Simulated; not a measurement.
# Br_N (0) in a 54-atom cell of GaN (F-43m)

How does the lattice of GaN (F-43m) respond to Br_N at charge 0, and which states lie at the filling edge? The model is a cell of 54 host atoms with 1 N taken out and 1 Br put in.

Program: an electronic-structure code. Level of theory: plane-wave PAW DFT, r2SCAN; relaxation and single points of a defect supercell. Results are calculated unless marked as measured.

### 1. The structure

The cell holds 54 atoms: 27 Ga, 26 N and 1 Br. Cell: a = 9.542 Å, b = 9.542 Å, c = 9.542 Å, α = 60.0°, β = 60.0°, γ = 60.0°. It derives from GaN (space group F-43m). Nearest the centre at fractional (0.417, 0.417, 0.417): Br28 at 0.00 Å, Ga29 at 1.95 Å, Ga45 at 1.95 Å, Ga33 at 1.95 Å, Ga27 at 1.95 Å, N46 at 3.18 Å, N34 at 3.18 Å, N16 at 3.18 Å.

Coordinates:

```xyz
54
Lattice="0.0000 6.7473 6.7473 6.7473 0.0000 6.7473 6.7473 6.7473 0.0000" Properties=species:S:1:pos:R:3 pbc="T T T"
Ga    0.0000    0.0000    0.0000
N     1.1245    1.1245    1.1245
Ga    2.2491    2.2491    0.0000
N     3.3736    3.3736    1.1245
Ga    4.4982    4.4982    0.0000
N     5.6227    5.6227    1.1245
Ga    2.2491    0.0000    2.2491
N     3.3736    1.1245    3.3736
Ga    4.4982    2.2491    2.2491
N     5.6227    3.3736    3.3736
Ga    6.7473    4.4982    2.2491
N     7.8718    5.6227    3.3736
Ga    4.4982    0.0000    4.4982
N     5.6227    1.1245    5.6227
Ga    6.7473    2.2491    4.4982
N     7.8718    3.3736    5.6227
Ga    8.9964    4.4982    4.4982
N    10.1209    5.6227    5.6227
Ga    0.0000    2.2491    2.2491
N     1.1245    3.3736    3.3736
Ga    2.2491    4.4982    2.2491
N     3.3736    5.6227    3.3736
Ga    4.4982    6.7473    2.2491
N     5.6227    7.8718    3.3736
Ga    2.2491    2.2491    4.4982
N     3.3736    3.3736    5.6227
Ga    4.4982    4.4982    4.4982
Br    5.6227    5.6227    5.6227
Ga    6.7473    6.7473    4.4982
N     7.8718    7.8718    5.6227
Ga    4.4982    2.2491    6.7473
N     5.6227    3.3736    7.8718
Ga    6.7473    4.4982    6.7473
N     7.8718    5.6227    7.8718
Ga    8.9964    6.7473    6.7473
N    10.1209    7.8718    7.8718
Ga    0.0000    4.4982    4.4982
N     1.1245    5.6227    5.6227
Ga    2.2491    6.7473    4.4982
N     3.3736    7.8718    5.6227
Ga    4.4982    8.9964    4.4982
N     5.6227   10.1209    5.6227
Ga    2.2491    4.4982    6.7473
N     3.3736    5.6227    7.8718
Ga    4.4982    6.7473    6.7473
N     5.6227    7.8718    7.8718
Ga    6.7473    8.9964    6.7473
N     7.8718   10.1209    7.8718
Ga    4.4982    4.4982    8.9964
N     5.6227    5.6227   10.1209
Ga    6.7473    6.7473    8.9964
N     7.8718    7.8718   10.1209
Ga    8.9964    8.9964    8.9964
N    10.1209   10.1209   10.1209
```

Known beforehand: the electronic dielectric constant, 6.00, and the static one, 10.56, computed on the host (DFPT, PBEsol, on the r2SCAN cell), and a cell off the functional's own equilibrium shifts the ionic part.

The cell's shortest repeat is 9.5 Å.

### 2. Relaxing the atoms, r2SCAN

Random displacements of about 0.05 Å break the site symmetry at the start, so that the relaxation can reach a distorted minimum if there is one. Forces are taken on a 2×2×2 shifted mesh.

Contents of q0.relax/input.yaml:

```yaml
crystal:
  lattice:
    - [0.0, 6.74729083, 6.74729083]
    - [6.74729083, 0.0, 6.74729083]
    - [6.74729083, 6.74729083, 0.0]
  atoms:
    - { symbol: Ga, position: [0.0, 0.0, 0.0] }
    - { symbol: "N", position: [0.08333333, 0.08333333, 0.08333333] }
    - { symbol: Ga, position: [0.0, 0.0, 0.33333333] }
    - { symbol: "N", position: [0.08333333, 0.08333333, 0.41666667] }
    - { symbol: Ga, position: [0.0, 0.0, 0.66666667] }
    - { symbol: "N", position: [0.08333333, 0.08333333, 0.75] }
    - { symbol: Ga, position: [0.0, 0.33333333, 0.0] }
    - { symbol: "N", position: [0.08333333, 0.41666667, 0.08333333] }
    - { symbol: Ga, position: [0.0, 0.33333333, 0.33333333] }
    - { symbol: "N", position: [0.08333333, 0.41666667, 0.41666667] }
    - { symbol: Ga, position: [0.0, 0.33333333, 0.66666667] }
    - { symbol: "N", position: [0.08333333, 0.41666667, 0.75] }
    - { symbol: Ga, position: [0.0, 0.66666667, 0.0] }
    - { symbol: "N", position: [0.08333333, 0.75, 0.08333333] }
    - { symbol: Ga, position: [0.0, 0.66666667, 0.33333333] }
    - { symbol: "N", position: [0.08333333, 0.75, 0.41666667] }
    - { symbol: Ga, position: [0.0, 0.66666667, 0.66666667] }
    - { symbol: "N", position: [0.08333333, 0.75, 0.75] }
    - { symbol: Ga, position: [0.33333333, 0.0, 0.0] }
    - { symbol: "N", position: [0.41666667, 0.08333333, 0.08333333] }
    - { symbol: Ga, position: [0.33333333, 0.0, 0.33333333] }
    - { symbol: "N", position: [0.41666667, 0.08333333, 0.41666667] }
    - { symbol: Ga, position: [0.33333333, 0.0, 0.66666667] }
    - { symbol: "N", position: [0.41666667, 0.08333333, 0.75] }
    - { symbol: Ga, position: [0.33333333, 0.33333333, 0.0] }
    - { symbol: "N", position: [0.41666667, 0.41666667, 0.08333333] }
    - { symbol: Ga, position: [0.33333333, 0.33333333, 0.33333333] }
    - { symbol: Br, position: [0.41666667, 0.41666667, 0.41666667] }
    - { symbol: Ga, position: [0.33333333, 0.33333333, 0.66666667] }
    - { symbol: "N", position: [0.41666667, 0.41666667, 0.75] }
    - { symbol: Ga, position: [0.33333333, 0.66666667, 0.0] }
    - { symbol: "N", position: [0.41666667, 0.75, 0.08333333] }
    - { symbol: Ga, position: [0.33333333, 0.66666667, 0.33333333] }
    - { symbol: "N", position: [0.41666667, 0.75, 0.41666667] }
    - { symbol: Ga, position: [0.33333333, 0.66666667, 0.66666667] }
    - { symbol: "N", position: [0.41666667, 0.75, 0.75] }
    - { symbol: Ga, position: [0.66666667, 0.0, 0.0] }
    - { symbol: "N", position: [0.75, 0.08333333, 0.08333333] }
    - { symbol: Ga, position: [0.66666667, 0.0, 0.33333333] }
    - { symbol: "N", position: [0.75, 0.08333333, 0.41666667] }
    - { symbol: Ga, position: [0.66666667, 0.0, 0.66666667] }
    - { symbol: "N", position: [0.75, 0.08333333, 0.75] }
    - { symbol: Ga, position: [0.66666667, 0.33333333, 0.0] }
    - { symbol: "N", position: [0.75, 0.41666667, 0.08333333] }
    - { symbol: Ga, position: [0.66666667, 0.33333333, 0.33333333] }
    - { symbol: "N", position: [0.75, 0.41666667, 0.41666667] }
    - { symbol: Ga, position: [0.66666667, 0.33333333, 0.66666667] }
    - { symbol: "N", position: [0.75, 0.41666667, 0.75] }
    - { symbol: Ga, position: [0.66666667, 0.66666667, 0.0] }
    - { symbol: "N", position: [0.75, 0.75, 0.08333333] }
    - { symbol: Ga, position: [0.66666667, 0.66666667, 0.33333333] }
    - { symbol: "N", position: [0.75, 0.75, 0.41666667] }
    - { symbol: Ga, position: [0.66666667, 0.66666667, 0.66666667] }
    - { symbol: "N", position: [0.75, 0.75, 0.75] }
  host:
    repeats: [3, 3, 3]
    atoms:
      - { symbol: Ga, position: [0.0, 0.0, 0.0] }
      - { symbol: "N", position: [0.25, 0.25, 0.25] }
basis:
  ecutwfc: 500
  xc_grid: 2
hamiltonian:
  xc: r2scan
  pseudopotentials: { kind: paw, paw: { folder: soft_1 } }
kpoints:
  mp_grid: { grid: [2, 2, 2], shift: [0.5, 0.5, 0.5] }
scf:
  occupations: { method: fixed }
  max_iter: 60
output:
  forces: true
  charged_corrections:
    epsilon: 6.0
    static_epsilon: 10.56
    defect_position: [0.416667, 0.416667, 0.416667]
relax:
  f_tol: 0.02
  max_steps: 80
  random_displacement: { amplitude: 0.05, seed: 2616 }
checkpoint:
  write: "../q0.relax.run"
  compress: false
  write_wavefunctions: true
  write_every: 100000
```

Started as:

```console
dft run input.yaml --threads 4 --pin off --max-ram 15073MiB --backend cpu --events-out ev --progress --plain --runs-dir out
```

Numbers of over 12 decimals in the logs are rounded to 6 here.

Output:

```text
[... repeated set-up lines and file paths are left out, and long positions are rounded to six places ...]
Engine: dft, aarch64-unknown-linux-gnu
Pseudopotentials: kind: paw
Pseudopotential: Ga, paw, valence charge 13, recommended cutoff 500 eV (meta_gga), soft_1/Ga.paw
Pseudopotential: N, paw, valence charge 5, recommended cutoff 500 eV (meta_gga), soft_1/N.paw
Pseudopotential: Br, paw, valence charge 7, recommended cutoff 500 eV (meta_gga), soft_1/Br.paw
Functional definition: r2SCAN
  parameter k0 = 0.174
  parameter k1 = 0.065
  parameter a1 = 4.9479
  exchange = r2scan_x(k0 = k0, k1 = k1, a1 = a1)
  correlation = r2scan_c
Crystal: 54 atoms, lattice volume = 614.353 Å³
Basis set: ecut = 500 eV, 15593 PW (Γ), exchange–correlation on 144×144×144 points (8 copies of the dense FFT grid, shifted against one another)
Bands: 298, of which v1, the nominal top of the filled ones, is band 244 counted from 1 (243 counted from 0)
Symmetry: 1 space group operations
k-points: 4 of 8 (time reversal used)
Non-local potential: Ga, projectors of the file, l = 0: 2, l = 1: 2, l = 2: 3, l = 3: 1
Non-local potential: N, projectors of the file, l = 0: 2, l = 1: 2, l = 2: 1
Non-local potential: Br, projectors of the file, l = 0: 2, l = 1: 2, l = 2: 2
PAW form: soft (Blöchl's): semilocal exchange-correlation on the pseudo side does not see the compensation charge
PAW frozen core: Ga, regenerated for the run's functional (the file was generated under x = pbe(κ = 0.804, μ = 0.219515), c = pbe(β = 0.066725))
PAW frozen core: N, regenerated for the run's functional (the file was generated under x = pbe(κ = 0.804, μ = 0.219515), c = pbe(β = 0.066725))
PAW frozen core: Br, regenerated for the run's functional (the file was generated under x = pbe(κ = 0.804, μ = 0.219515), c = pbe(β = 0.066725))
PAW one-centre angular grid: Ga, 590 points (default); XC on 160 Gauss nodes
PAW one-centre angular grid: N, 302 points (default); XC on 160 Gauss nodes
PAW one-centre angular grid: Br, 302 points (default); XC on 160 Gauss nodes
Initial density: superposition of atomic densities (chi_scale 0.1, normalization cell, long waves kept (reshape's long-wave potential 0.02 eV rms))
Initial wavefunctions: pseudopotential atomic-orbital guess
Functional: x = r2scan, c = r2scan; τ floored in thin density (d = 2e-4 eV/Å³)
SCF iter   1: F=—  HF=-115171.037762 eV  |F-HF|=—  |Δ(HF+E_count)|=         —  Δρ=1.17e-1  dr2=8.08e1  dr2_τ=8.02e0  ethr=3.10e-3  ⟨swp⟩=4.0  Hψ=3172  notcnv=0  defer=201
preconditioner: auto → Resta (q_TF=auto, 2.626 Å⁻¹)  ε∞=4.4  [insulator: Δε(μ)=0.569 eV  Ē_g=17.923 eV  n_scr=168 (ndim 8)  ℏωp=33.1 eV  f_vac=0.000  ε∞_Penn≈4.4]
SCF iter   2: F=—  HF=-115153.619343 eV  |F-HF|=—  |Δ(HF+E_count)|=    1.74e1  Δρ=5.15e-2  dr2=9.71e0  dr2_τ=1.25e0  ethr=3.10e-3  ⟨swp⟩=3.0  Hψ=2311  notcnv=0  defer=204
SCF iter   3: F=—  HF=-115154.239113 eV  |F-HF|=—  |Δ(HF+E_count)|=   6.20e-1  Δρ=1.92e-2  dr2=1.63e0  dr2_τ=1.12e-1  ethr=1.99e-3  ⟨swp⟩=3.0  Hψ=1357  notcnv=0  defer=208
SCF iter   4: F=—  HF=-115154.125256 eV  |F-HF|=—  |Δ(HF+E_count)|=   1.14e-1  Δρ=3.84e-3  dr2=7.61e-2  dr2_τ=7.28e-3  ethr=3.33e-4  ⟨swp⟩=3.8  Hψ=2303  notcnv=0  defer=204
SCF iter   5: F=—  HF=-115154.160297 eV  |F-HF|=—  |Δ(HF+E_count)|=   3.50e-2  Δρ=2.52e-3  dr2=2.63e-2  dr2_τ=2.20e-3  ethr=1.56e-5  ⟨swp⟩=2.8  Hψ=1984  notcnv=0  defer=208
SCF iter   6: F=—  HF=-115154.155754 eV  |F-HF|=—  |Δ(HF+E_count)|=   4.54e-3  Δρ=4.44e-4  dr2=1.44e-3  dr2_τ=9.28e-5  ethr=5.39e-6  ⟨swp⟩=2.0  Hψ=1980  notcnv=0  defer=208
SCF iter   7: F=—  HF=-115154.155420 eV  |F-HF|=—  |Δ(HF+E_count)|=   3.33e-4  Δρ=1.60e-4  dr2=1.30e-4  dr2_τ=1.63e-5  ethr=2.94e-7  ⟨swp⟩=2.0  Hψ=2176  notcnv=0  defer=208
SCF iter   8: F=—  HF=-115154.155442 eV  |F-HF|=—  |Δ(HF+E_count)|=   2.24e-5  Δρ=6.65e-5  dr2=1.80e-5  dr2_τ=2.51e-6  ethr=2.67e-8  ⟨swp⟩=2.0  Hψ=1972  notcnv=0  defer=208
SCF iter   9: F=-115154.155466 eV  HF=-115154.155466 eV  |F-HF|=4.08e-7  |Δ(HF+E_count)|=   2.32e-5  Δρ=1.80e-5  dr2=1.65e-6  dr2_τ=1.08e-7  ethr=2.05e-9  ⟨swp⟩=4.0  Hψ=4136  notcnv=0
SCF 1 converged in 9 iterations: F = -115154.155466 eV  dr2 = 1.65e-6
  greatest PAW one-centre occupation: 0.995 electrons in one spin orbital (limit 2), on the Ga atom at site 26 (counted from 0), in its partial waves of l = 2
relax step   1: F+E_penalty+E_count = -115154.15546609 eV  Δ(F+E_penalty+E_count) = +0.000e0 eV  max|allowed force component| = 7.162e0 eV/Å  Δτ_max = 0.0000 Å  (9 SCF iters, dr2 threshold 1.00e-5 eV, accepted)
[... the SCF cycles and remarks between the steps are left out from here to the last step ...]
relax step   2: F+E_penalty+E_count = -115160.29816667 eV  Δ(F+E_penalty+E_count) = -6.143e0 eV  max|allowed force component| = 3.349e0 eV/Å  Δτ_max = 0.1985 Å  (7 SCF iters, dr2 threshold 1.00e-4 eV, accepted)
relax step   3: F+E_penalty+E_count = -115162.92112087 eV  Δ(F+E_penalty+E_count) = -2.623e0 eV  max|allowed force component| = 7.691e-1 eV/Å  Δτ_max = 0.2000 Å  (7 SCF iters, dr2 threshold 1.00e-4 eV, accepted)
relax step   4: F+E_penalty+E_count = -115163.00366586 eV  Δ(F+E_penalty+E_count) = -8.254e-2 eV  max|allowed force component| = 6.696e-1 eV/Å  Δτ_max = 0.2000 Å  (7 SCF iters, dr2 threshold 3.70e-5 eV, accepted)
relax step   5: F+E_penalty+E_count = -115163.15510743 eV  Δ(F+E_penalty+E_count) = -1.514e-1 eV  max|allowed force component| = 1.762e-1 eV/Å  Δτ_max = 0.1002 Å  (6 SCF iters, dr2 threshold 2.80e-5 eV, accepted)
relax step   6: F+E_penalty+E_count = -115163.16301693 eV  Δ(F+E_penalty+E_count) = -7.910e-3 eV  max|allowed force component| = 1.718e-1 eV/Å  Δτ_max = 0.0252 Å  (7 SCF iters, dr2 threshold 2.15e-6 eV, accepted)
relax step   7: F+E_penalty+E_count = -115163.18964044 eV  Δ(F+E_penalty+E_count) = -2.662e-2 eV  max|allowed force component| = 2.058e-1 eV/Å  Δτ_max = 0.0410 Å  (7 SCF iters, dr2 threshold 2.05e-6 eV, accepted)
relax step   8: F+E_penalty+E_count = -115163.22221591 eV  Δ(F+E_penalty+E_count) = -3.258e-2 eV  max|allowed force component| = 2.861e-1 eV/Å  Δτ_max = 0.0340 Å  (6 SCF iters, dr2 threshold 4.03e-5 eV, accepted)
relax step   9: F+E_penalty+E_count = -115163.28990914 eV  Δ(F+E_penalty+E_count) = -6.769e-2 eV  max|allowed force component| = 4.593e-1 eV/Å  Δτ_max = 0.0408 Å  (6 SCF iters, dr2 threshold 8.19e-5 eV, accepted)
relax step  10: F+E_penalty+E_count = -115162.45985118 eV  Δ(F+E_penalty+E_count) = +8.301e-1 eV  max|allowed force component| = 2.009e0 eV/Å  Δτ_max = 0.1950 Å  (7 SCF iters, dr2 threshold 1.00e-4 eV, rejected (line search))
relax step  11: F+E_penalty+E_count = -115163.35715422 eV  Δ(F+E_penalty+E_count) = -6.725e-2 eV  max|allowed force component| = 2.937e-1 eV/Å  Δτ_max = 0.0591 Å  (10 SCF iters, accepted)
relax step  12: F+E_penalty+E_count = -115163.37605845 eV  Δ(F+E_penalty+E_count) = -1.890e-2 eV  max|allowed force component| = 2.081e-1 eV/Å  Δτ_max = 0.0955 Å  (6 SCF iters, dr2 threshold 3.53e-5 eV, accepted)
relax step  13: F+E_penalty+E_count = -115163.36955316 eV  Δ(F+E_penalty+E_count) = +6.505e-3 eV  max|allowed force component| = 1.533e-1 eV/Å  Δτ_max = 0.0241 Å  (5 SCF iters, dr2 threshold 1.77e-5 eV, rejected (line search))
relax step  14: F+E_penalty+E_count = -115163.38282526 eV  Δ(F+E_penalty+E_count) = -6.767e-3 eV  max|allowed force component| = 1.086e-1 eV/Å  Δτ_max = 0.0117 Å  (8 SCF iters, accepted)
relax step  15: F+E_penalty+E_count = -115163.38600515 eV  Δ(F+E_penalty+E_count) = -3.180e-3 eV  max|allowed force component| = 2.118e-2 eV/Å  Δτ_max = 0.0195 Å  (5 SCF iters, dr2 threshold 3.22e-6 eV, accepted)
SCF iter   1: F=—  HF=-115163.386061 eV  |F-HF|=—  |Δ(HF+E_count)|=         —  Δρ=1.62e-4  dr2=8.17e-5  dr2_τ=2.94e-4  ethr=5.86e-7  ⟨swp⟩=4.0  Hψ=2708  notcnv=0  defer=208
SCF iter   2: F=—  HF=-115163.386111 eV  |F-HF|=—  |Δ(HF+E_count)|=   4.93e-5  Δρ=8.26e-5  dr2=1.80e-5  dr2_τ=3.52e-7  ethr=1.67e-8  ⟨swp⟩=2.0  Hψ=2280  notcnv=0  defer=197
SCF iter   3: F=—  HF=-115163.386111 eV  |F-HF|=—  |Δ(HF+E_count)|=   4.12e-8  Δρ=1.55e-5  dr2=1.32e-6  dr2_τ=1.14e-7  ethr=3.68e-9  ⟨swp⟩=2.0  Hψ=1971  notcnv=0  defer=197
SCF iter   4: F=—  HF=-115163.386111 eV  |F-HF|=—  |Δ(HF+E_count)|=   3.06e-7  Δρ=6.93e-6  dr2=2.42e-7  dr2_τ=2.10e-8  ethr=2.70e-10  ⟨swp⟩=2.0  Hψ=1971  notcnv=0  defer=197
SCF iter   5: F=-115163.386111 eV  HF=-115163.386111 eV  |F-HF|=5.52e-9  |Δ(HF+E_count)|=   7.48e-9  Δρ=2.72e-6  dr2=4.05e-8  dr2_τ=1.11e-9  ethr=2.05e-11  ⟨swp⟩=4.0  Hψ=4136  notcnv=0
SCF 16 converged in 5 iterations: F = -115163.386111 eV  dr2 = 4.05e-8
relax step  16: F+E_penalty+E_count = -115163.38611095 eV  Δ(F+E_penalty+E_count) = -1.058e-4 eV  max|allowed force component| = 6.428e-3 eV/Å  Δτ_max = 0.0037 Å  (5 SCF iters, accepted)
NSCF: frozen V_eff on 4 k-points
the band table was solved once a step of the walk had ended and its energy, with any forces and stress, was formed, with the checks that follow a solve (4636 applications of the Hamiltonian). They found nothing against the state; [...]
iter 1 solved again at ethr=8.32e-12 eV; its pass at ethr=3.10e-3 eV (dr2=4.06e-8 eV) is discarded
SCF iter   1: F=—  HF=-115163.386111 eV  |F-HF|=—  |Δ(HF+E_count)|=         —  Δρ=2.72e-6  dr2=4.05e-8  dr2_τ=1.11e-9  ethr=8.32e-12  ⟨swp⟩=1.0  Hψ=3312  notcnv=0
SCF iter   2: F=-115163.386111 eV  HF=-115163.386111 eV  |F-HF|=9.46e-10  |Δ(HF+E_count)|=   1.30e-9  Δρ=1.60e-6  dr2=1.62e-8  dr2_τ=3.23e-10  ethr=8.30e-12  ⟨swp⟩=3.8  Hψ=3160  notcnv=0
SCF 17 converged in 2 iterations: F = -115163.386111 eV  dr2 = 1.62e-8
NSCF: frozen V_eff on 4 k-points
the band table was solved once a step of the walk had ended and its energy, with any forces and stress, was formed, with the checks that follow a solve (3529 applications of the Hamiltonian). They found nothing against the state; [...]
SCF converged after 2 iterations
Free energy (F): -115163.386111 eV
Harris-Foulkes:  -115163.386111 eV  (|F-HF|=9.46e-10)
Internal energy: -115163.386111 eV  (E = F + TS)
E sigma→0 (E₀):  -115163.386111 eV
Fermi energy:    12.610408 eV
--- Per-component energies (eV) ---
  E_band       = -277.489901
  E_kinetic    = 6527.469244
  E_local      = -38558.609507  (includes V_loc(G=0)·N_el)
  E_nonlocal   = -1415.469109
  E_hartree    = 24486.447811
  E_xc         = -3266.064787
  E_vxc        = -3835.058416  (∫ρ·V_xc dr)
  E_paw        = -60017.978142  (= ΣΔE_a)
  E_vpaw       = -12176.540869  (= ΣTr[D̂ρ^β])
  E_aug_tail   = 0.000660  (compensation charges beyond the density's cutoff)
  E_vtau       = 207.822522  (kinetic-family band-sum trace: ∫τ·v_τ [+ j·A + Jᵃ·Aᵃ] dr)
  E_ewald      = -42900.622639
  E_core_change = -18.559642  (= ΣΔE_core)
  E_smearing   = -0.000000  (= −TS)
  E_closure    = 0.000000  (closes the sum)
  Σ components = -115163.386111   (vs F -115163.386111, Δ=0.00e0)
--- Forces (eV/Å), atoms counted from 1 ---
  atom   1  Ga     0.00010049     0.00032122    -0.00194545
  atom   2  N     -0.00090231    -0.00098751    -0.00273411
  [... 9 atoms left out ...]
  atom  12  N      0.00381293    -0.00388930    -0.00388727
  [... 3 atoms left out ...]
  atom  16  N      0.00137711    -0.00285063     0.00146531
  [... 10 atoms left out ...]
  atom  27  Ga    -0.00263390    -0.00354435     0.00587981
  atom  28  Br    -0.00557421    -0.00641257     0.00611171
  atom  29  Ga     0.00226977     0.00160083    -0.00134480
  atom  30  N      0.00407620     0.00403909     0.00379903
  [... 2 atoms left out ...]
  atom  33  Ga    -0.00477778    -0.00339071     0.00337452
  atom  34  N      0.00197239    -0.00200543     0.00313726
  [... 10 atoms left out ...]
  atom  45  Ga    -0.00317987    -0.00549916     0.00364467
  atom  46  N     -0.00185519     0.00185315     0.00299502
  [... 8 atoms left out ...]
  max |Σ_I F_I| component: 3.08e-3 eV/Å
--- Band table (eV) ---
  k-point 0: bands = ["-7.7952", "-7.0178", "-6.6867", "-6.6051", [... 290 left out ...] "19.2166", "19.3806", "19.7570", "19.8430"]
  k-point 1: bands = ["-7.7777", "-6.9076", "-6.7039", "-6.6594", [... 290 left out ...] "18.9335", "19.3187", "19.4794", "19.5151"]
  [... further k-points left out ...]
--- Relaxed structure (16 steps of the walk, 14 accepted, 0 SCFs on fresh bases) ---
  F+E_penalty+E_count = -115163.38611095 eV   max|allowed force component| = 6.428e-3 eV/Å
  atoms:
    - { symbol: Ga, position: [-0.000800, -0.001236, 0.000494] }
    - { symbol: N, position: [0.076834, 0.076394, 0.090939] }
    [... 9 atoms left out ...]
    - { symbol: N, position: [0.072266, 0.424456, 0.744534] }
    [... 3 atoms left out ...]
    - { symbol: N, position: [0.080574, 0.751706, 0.416648] }
    [... 10 atoms left out ...]
    - { symbol: Ga, position: [0.318098, 0.317654, 0.312430] }
    - { symbol: Br, position: [0.411554, 0.411098, 0.432174] }
    - { symbol: Ga, position: [0.301365, 0.300924, 0.762485] }
    - { symbol: N, position: [0.424874, 0.424434, 0.744677] }
    [... 2 atoms left out ...]
    - { symbol: Ga, position: [0.318021, 0.717840, 0.312331] }
    - { symbol: N, position: [0.417319, 0.751701, 0.416636] }
    [... 10 atoms left out ...]
    - { symbol: Ga, position: [0.718290, 0.317576, 0.312329] }
    - { symbol: N, position: [0.752141, 0.416879, 0.416636] }
    [... 8 atoms left out ...]
```

Wall time 15 min (4 threads of Arm Neoverse V1, shared host); peak memory 5.2 GiB.

Relaxation path:

```csv
step,energy less that of the first step (eV),largest force component (eV/Å)
1,0.0000,7.1617
2,-6.1427,3.3493
3,-8.7657,0.7691
4,-8.8482,0.6696
5,-8.9996,0.1762
6,-9.0076,0.1718
7,-9.0342,0.2058
8,-9.0667,0.2861
9,-9.1344,0.4593
10,-8.3044,2.0092
11,-9.2017,0.2937
12,-9.2206,0.2081
13,-9.2141,0.1533
14,-9.2274,0.1086
15,-9.2305,0.0212
16,-9.2306,0.0064
```

Relaxation steps 10, 13 were tried and not accepted.

The atoms that moved most (Å, from the sites as typed, ahead of the random displacement, the mean shift of all atoms taken out):

```csv
atom,dx,dy,dz,length
Ga29,0.430,0.430,-0.431,0.746
Ga45,-0.246,0.206,0.245,0.404
Ga33,0.206,-0.246,0.245,0.404
Ga27,-0.244,-0.244,-0.205,0.402
Br28,0.069,0.070,-0.069,0.120
N12,0.018,-0.112,-0.019,0.115
N24,-0.112,0.018,-0.019,0.115
N30,0.019,0.019,0.111,0.114
```

The largest force component ends at 0.0064 eV/Å, within the tolerance of 0.02 eV/Å. The energy fell by 9.23 eV, counted from the randomly displaced start.

Neighbours of Br28 at the end:

```csv
atom,distance (Å)
Ga27,2.393
Ga45,2.394
Ga33,2.394
Ga29,2.573
N24,3.114
N30,3.114
N12,3.114
N46,3.206
N34,3.206
N40,3.206
N16,3.206
N22,3.207
N10,3.207
```

(Part 1 of 2 ends here.)

[Logs are printed without paths, hosts, clocks, repeated set-up lines and the standing remarks that a program may print on its own settings, such as how far it seeks lower states.]

[Hosts, paths, dates, database ids (printed as entryN), source tags and the programs' standing remarks are cut or masked in the printed files.]

[A defect's name tells the site on which it was built; relaxed atoms can leave that site.]

[For some hosts the program warned that the k-mesh of the response run may be too coarse for force constants and the static dielectric constant; such warnings are not shown here.]
